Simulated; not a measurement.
# Polarisability and absorbance of two-dimensional WS2 (model structure), part 2 of 3

A sheet has no bulk dielectric constant, so the results for WS2 (model structure) are given per area. The cell was made here by substitution or stacking, whether or not such a phase is known.

DFT, PBE, plane-wave PAW, default files, scalar-relativistic, independent-particle optical response without local fields.

So far: Set-up; Relaxation.

**3. Ground state and bands**

First the ground state: is it a metal or has it a gap?

This step: DFT, PBE, plane-wave PAW, default files, scalar-relativistic, ground state.

The cell differs from the one that the last finished run ended in (c 30.184 → 18.140 Å).

Input file input.yaml:

```yaml
crystal:
  lattice:
    - [3.1873655038, 0.0, 0.0]
    - [-1.5936827519, 2.7603394975, 0.0]
    - [0.0, 0.0, 18.14]
  atoms:
    - { symbol: W, position: [0.0, 0.0, 0.5] }
    - { symbol: S, position: [0.6666666667, 0.3333333333, 0.413384777] }
    - { symbol: S, position: [0.6666666667, 0.3333333333, 0.586615223] }
kpoints:
  mp_grid: { grid: [10, 10, 1] }
  band_path:
    path:
      - [0.0, 0.0, 0.0]
      - [0.5, 0.0, 0.0]
      - [0.33333333, 0.33333333, 0.0]
      - [0.0, 0.0, 0.0]
    npoints: 20
scf:
  occupations: { method: fermi_dirac, width: 0.05 }
  n_extra_bands: 7
hamiltonian:
  xc: pbe
  pseudopotentials: { kind: paw }
output:
  forces: true
  stress: true
  populations: true
  write_bands: true
  write_density: true
  write_potential: true
  elf: true
  volumetric_format: npy
```

Started as:

```console
$ dft run input.yaml --threads 4 --pin off --max-ram 8192MiB --backend cpu --events-out ev --progress --plain --runs-dir out
```

Numbers of over 12 decimals in the logs are rounded to 6 here.

What it wrote:

```text
[...]
Crystal: 3 atoms, lattice volume = 159.600 Å³
Basis set: ecut = 420 eV, 3145 PW (Γ), exchange–correlation on 48×48×250 points (8 copies of the dense FFT grid, shifted against one another)
Bands: 20, of which v1, the nominal top of the filled ones, is band 13 counted from 1 (12 counted from 0)
Symmetry: 12 space group operations
[...]
k-points: 14 of 100 (time reversal used)
[...]
SCF iter   1: F=—  HF=-12191.430809 eV  |F-HF|=—  |Δ(HF+E_count)|=         —  Δρ=3.28e-3  dr2=1.90e-2  ethr=1.77e-3  ⟨swp⟩=9.0  Hψ=1935  notcnv=0  defer=1
[...]
SCF iter   8: F=-12191.437062 eV  HF=-12191.437062 eV  |F-HF|=1.89e-9  |Δ(HF+E_count)|=   1.55e-8  Δρ=3.78e-7  dr2=3.56e-10  ethr=1.16e-11  ⟨swp⟩=9.5  Hψ=1875  notcnv=0
SCF 1 converged in 8 iterations: F = -12191.437062 eV  dr2 = 3.56e-10
[...]
NSCF: frozen V_eff on 61 k-points
WARN: The output density's exchange-correlation potential varies sharply where the density is thin. Do not read a vacuum level from v_tot or v_xc, or from such a field of the output density. On a cell that repeats whose density bears no net charge and no dipole along the vacuum's axis use v_es (v_loc + v_h of the components); under efield.dipole_correction with no amplitude use v_es + v_field, which holds any externa [...]
SCF converged after 8 iterations
an eigenvalue changed by more than its tolerance at an iteration that met the thresholds in force, so the SCF went on 1 time: the last check found none over its tolerance
Free energy (F): -12191.437062 eV
[...]
Internal energy: -12191.437062 eV  (E = F + TS)
E sigma→0 (E₀):  -12191.437062 eV
Fermi energy:    0.845385 eV
[...]
--- Forces (eV/Å), atoms counted from 1 ---
  atom   1  W     -0.00000000    -0.00000000     0.00000000
  atom   2  S      0.00000000    -0.00000000     0.00071363
  atom   3  S      0.00000000     0.00000000    -0.00071363
  max |Σ_I F_I| component: 3.24e-17 eV/Å
--- Stress (GPa, compression-positive) ---
        0.000884       0.000000      -0.000000
       -0.000000       0.000884       0.000000
       -0.000000       0.000000      -0.002402
  P = ⅓ Tr σ = -0.0002 GPa (-0.002 kbar)
--- Band table (eV; the first three rows and the last of 14) ---
  k-point 0: bands = [... 9 lower, -2.2072, -1.7250, -1.7250, -0.1480, 2.7635, 2.7635, 2.9122, 2.9122, ... 3 higher]
  k-point 1: bands = [... 9 lower, -2.7310, -1.9740, -1.4908, -0.2379, 2.5468, 2.6432, 2.7720, 3.0588, ... 3 higher]
  k-point 2: bands = [... 9 lower, -2.5066, -2.3721, -1.5885, -0.6513, 2.1790, 2.5107, 2.7862, 3.6728, ... 3 higher]
  k-point 13: bands = [... 9 lower, -3.9196, -3.4096, -2.3754, -0.2616, 1.8951, 3.2681, 3.7382, 5.2740, ... 3 higher]
--- Löwdin populations: 3 sites ---
  site symbol       q [e]
     0      W     13.5218
     1      S      6.1198
     2      S      6.1198
  spilling = 0.009179 (of n_electrons = 26.000000)
```

Elapsed: 3.8 s, on 4 threads of Arm Neoverse V2, shared host; peak memory 0.44 GiB.

In the SCF lines HF is the Harris–Foulkes energy and dr2 the Hartree energy of the density residual, in eV; the loop may stop once dr2 is under the threshold and the program's other checks hold. Hψ counts applications of the Hamiltonian.

This step gave:

| Property | Result |
| --- | --- |
| free energy | -12191.4371 eV |
| Fermi energy | 0.8454 eV |
| gap by band count | 2.043 eV |
| electrons | 26 |
| symmetry operations | 12 |
| gap on the k-mesh | 2.043 eV |
| gap on the path | 1.810 eV |
| least direct gap on the path | 1.810 eV |

There is a gap, 1.81 eV on the path, so no carriers' term is needed.

The electronic bands at the labelled points (eV, zero at the Fermi level; v1 is the highest filled band, c1 the lowest empty one):

```
  point     v4     v3     v2     v1    c1    c2    c3    c4
      Γ  -3.05  -2.57  -2.57  -0.99  1.92  1.92  2.07  2.07
halfway  -3.63  -2.96  -2.60  -1.80  1.35  1.58  2.19  3.12
      M  -4.35  -3.07  -2.23  -1.87  1.88  2.32  3.07  3.74
halfway  -4.37  -3.74  -3.09  -1.39  1.56  2.59  2.86  3.80
      K  -4.83  -4.18  -3.32  -0.96  0.85  2.38  3.06  4.53
halfway  -4.37  -3.22  -2.31  -1.81  1.07  1.83  2.02  3.57
      Γ  -3.05  -2.57  -2.57  -0.99  1.92  1.92  2.07  2.07
```

Valence density in the ca plane at fractional y = 0.333, with atoms of S within 0.2 Å of it. It is the smooth field of the valence electrons, not physical close to the nuclei.

Ten even steps from '0' (0.0 e/Å³) to '9' (1.1 e/Å³), each cell a mean:
```
00000000000000003677433367741000000000000000
00000000000000016979632488883000000000000000
00000000000000027828632484494100000000000000
00000000000000015989632489883000000000000000
00000000000000002566433356631000000000000000
00000000000000000122355322210000000000000000
00000000000000000011368421100000000000000000
00000000000000001233345333210000000000000000
```
Atoms in or near the plane, at fractional coordinates: S at (0.41, 0.67), S at (0.59, 0.67).

Electrostatic potential energy in the ca plane at fractional y = 0.333, with atoms of S within 0.2 Å of it. With pseudopotentials it is smooth inside the atoms' cores, unlike the true potential.

Values in eV, 5 rows by 16 columns, each cell a mean:
```
  6   6   6   6   6   3 -20  -8  -5 -23   1   6   6   6   6   6
  6   6   6   6   6   2 -30 -15  -9 -32  -4   6   6   6   6   6
  6   6   6   6   6   3 -21  -8  -5 -23   1   6   6   6   6   6
  6   6   6   6   6   5   1  -7 -10   0   5   6   6   6   6   6
  6   6   6   6   6   5   1  -7 -10   1   5   6   6   6   6   6
```
Atoms in or near the plane, at fractional coordinates: S at (0.41, 0.67), S at (0.59, 0.67).

**4. Spectrum**

With the density converged, the vertical transitions are summed over the zone.

This step: DFT, PBE, plane-wave PAW, default files, scalar-relativistic, independent-particle optical response without local fields.

input.yaml, the sections that differ from step 3:

```yaml
kpoints:
  mp_grid: { grid: [10, 10, 1] }
scf:
  occupations: { method: fixed }
output:
  optics:
    e_range: [0, 20]
    de: 0.05
    sigma: 0.05
    nscf_kmesh: { grid: [18, 18, 1] }
    bands: { spectra_wanted_up_to: 20 }
# crystal, hamiltonian: as in step 3
```

What it wrote:

```text
[...]
Crystal: 3 atoms, lattice volume = 159.600 Å³
Basis set: ecut = 420 eV, 3145 PW (Γ)
Bands: 17, of which v1, the nominal top of the filled ones, is band 13 counted from 1 (12 counted from 0)
Symmetry: 12 space group operations
[...]
k-points: 14 of 100 (time reversal used)
[...]
SCF iter   1: F=—  HF=-12191.431200 eV  |F-HF|=—  |Δ(HF+E_count)|=         —  Δρ=3.30e-3  dr2=2.13e-2  ethr=1.77e-3  ⟨swp⟩=6.1  Hψ=1263  notcnv=0  defer=22
[...]
SCF iter   9: F=-12191.437263 eV  HF=-12191.437263 eV  |F-HF|=1.82e-12  |Δ(HF+E_count)|=  3.06e-10  Δρ=6.06e-8  dr2=8.42e-12  ethr=1.00e-12  ⟨swp⟩=6.1  Hψ=1360  notcnv=0
SCF 1 converged in 9 iterations: F = -12191.437263 eV  dr2 = 8.42e-12
[...]
output.optics: what the bands over the 67 summed would add to eps1, eps2 and the energy-loss function is held between a lower and an upper bound (7 Lanczos steps). eps1, eps2 and their loss function (loss_summed_bands) are given on every row as the summed bands alone make them. Along an axis, on a row where the two bounds hold the loss function to about 1 % of the greater of itself and 0.5 % of |1/eps|, its cell (loss_completed) is given, with the completed eps1 and eps2 that it is formed of (a cell that is left empty reads nan in the table and null in the record). The two bounds hold it so along every axis on all 401 rows up to 20.000 eV. [rest of the remark cut]
SCF converged after 9 iterations
Free energy (F): -12191.437263 eV
[...]
Internal energy: -12191.437263 eV  (E = F + TS)
E sigma→0 (E₀):  -12191.437263 eV
Fermi energy:    -0.148027 eV
[...]
--- Band table (eV; the first three rows and the last of 14) ---
  k-point 0: bands = [... 9 lower, -2.2072, -1.7250, -1.7250, -0.1480, 2.7635, 2.7635, 2.9122, 2.9122]
  k-point 1: bands = [... 9 lower, -2.7310, -1.9740, -1.4908, -0.2379, 2.5469, 2.6432, 2.7720, 3.0588]
  k-point 2: bands = [... 9 lower, -2.5066, -2.3721, -1.5885, -0.6513, 2.1791, 2.5107, 2.7862, 3.6728]
  k-point 13: bands = [... 9 lower, -3.9196, -3.4096, -2.3754, -0.2616, 1.8951, 3.2681, 3.7382, 5.2740]
```

Run time: 28 s. Hardware: 4 threads; peak memory 0.99 GiB; 1.8 min of CPU time.

This step gave:

```
static polarisability along x                         : 6.589 Å
onset (0.5 % absorbance, or the direct gap if higher) : 1.810 eV
strongest absorbance peak                             : 3.040 eV
peak absorbance                                       : 27.84 %
least direct gap on the mesh                          : 1.810 eV
bands summed                                          : 67
spectra valid up to                                   : 26.98 eV
program's estimate of the k-sum error in Im epsilon   : 0.12 %
electrons in the f-sum                                : 21.86
```

The absorbance of the free sheet, E ∥ x or y has structure finer than the step of the table below, so its rows give means over 0.5 eV, whole bins alone (the curve runs from 0 to 20 eV). Peaks (eV: height): 3.05: 27.7, 4.10: 20.6, 4.50: 19.1, 5.70: 19.7, 6.60: 20.2, 7.35: 19.1, 11.35: 17.0.

The absorbance of the free sheet, E ∥ x or y by photon energy; means over each step:

```
photon energy (eV)  absorbance of the free sheet, E ∥ x or y (%)
               1.0                                             0
               1.5                                        0.0105
               2.0                                          3.73
               2.5                                          7.00
               3.0                                          20.6
               3.5                                          12.5
               4.0                                          14.5
               4.5                                          16.7
               5.0                                          16.2
               5.5                                          15.8
               6.0                                          14.7
               6.5                                          15.7
               7.0                                          14.3
               7.5                                          12.2
               8.0                                          9.64
               8.5                                          11.6
               9.0                                          8.70
               9.5                                          10.6
              10.0                                          12.7
              10.5                                          11.7
              11.0                                          13.6
              11.5                                          12.9
              12.0                                          11.5
              12.5                                          10.8
              13.0                                          11.0
              13.5                                          8.32
              14.0                                          8.94
              14.5                                          6.92
              15.0                                          6.88
              15.5                                          5.81
              16.0                                          6.62
              16.5                                          4.62
              17.0                                          3.82
              17.5                                          3.82
              18.0                                          3.36
              18.5                                          2.59
              19.0                                          2.06
              19.5                                          1.66
```

The Im polarisability per area, E ∥ x or y has structure finer than the step of the table below, so its rows give means over 1 eV, whole bins alone (the curve runs from 0 to 20 eV). Peaks (eV: height): 2.7: 14.2, 3.0: 20.6, 4.1: 10.2, 4.5: 8.35, 6.6: 6.12.

Table of Im polarisability per area, E ∥ x or y by photon energy; means over each step:

photon energy (eV), Im polarisability per area, E ∥ x or y (Å) and a bar:
```
        1        0.0 
        2        2.2 ######
        3       10.6 ##############################
        4        6.5 ##################
        5        6.2 #################
        6        4.7 #############
        7        4.3 ############
        8        2.1 ######
        9        1.9 #####
       10        2.2 ######
       11        2.2 ######
       12        1.7 #####
       13        1.4 ####
       14        1.0 ###
       15        0.7 ##
       16        0.6 ##
       17        0.4 #
       18        0.3 #
       19        0.2
```

Table of Re polarisability per area, E ∥ x or y by photon energy:

```
photon energy (eV)  Re polarisability per area, E ∥ x or y (Å)
               0.0                                        6.59
               0.5                                        6.73
               1.0                                        7.22
               1.5                                        8.49
               2.0                                        9.33
               2.5                                        11.7
               3.0                                        10.4
               3.5                                       0.321
               4.0                                        5.13
               4.5                                        1.61
               5.0                                       -1.01
               5.5                                      0.0818
               6.0                                       -1.01
               6.5                                       0.633
               7.0                                       -2.25
               7.5                                       -3.40
               8.0                                       -1.22
               8.5                                       -1.13
               9.0                                      -0.749
               9.5                                      -0.318
              10.0                                      -0.511
              10.5                                      -0.954
              11.0                                      -0.610
              11.5                                       -1.85
              12.0                                      -0.770
              12.5                                       -1.47
              13.0                                       -1.36
              13.5                                       -1.57
              14.0                                       -1.38
              14.5                                       -1.39
              15.0                                       -1.13
              15.5                                       -1.12
              16.0                                       -1.29
              16.5                                       -1.14
              17.0                                       -1.01
              17.5                                      -0.917
              18.0                                      -0.949
              18.5                                      -0.851
              19.0                                      -0.813
              19.5                                      -0.692
              20.0                                      -0.644
```

(Part 2 of 3 ends here.)

[Logs are printed without paths, hosts, clocks, repeated set-up lines and the standing remarks that a program may print on its own settings, such as how far it seeks lower states.]

[Hosts, paths, dates, database ids (printed as entryN), source tags and the programs' standing remarks are cut or masked in the printed files.]
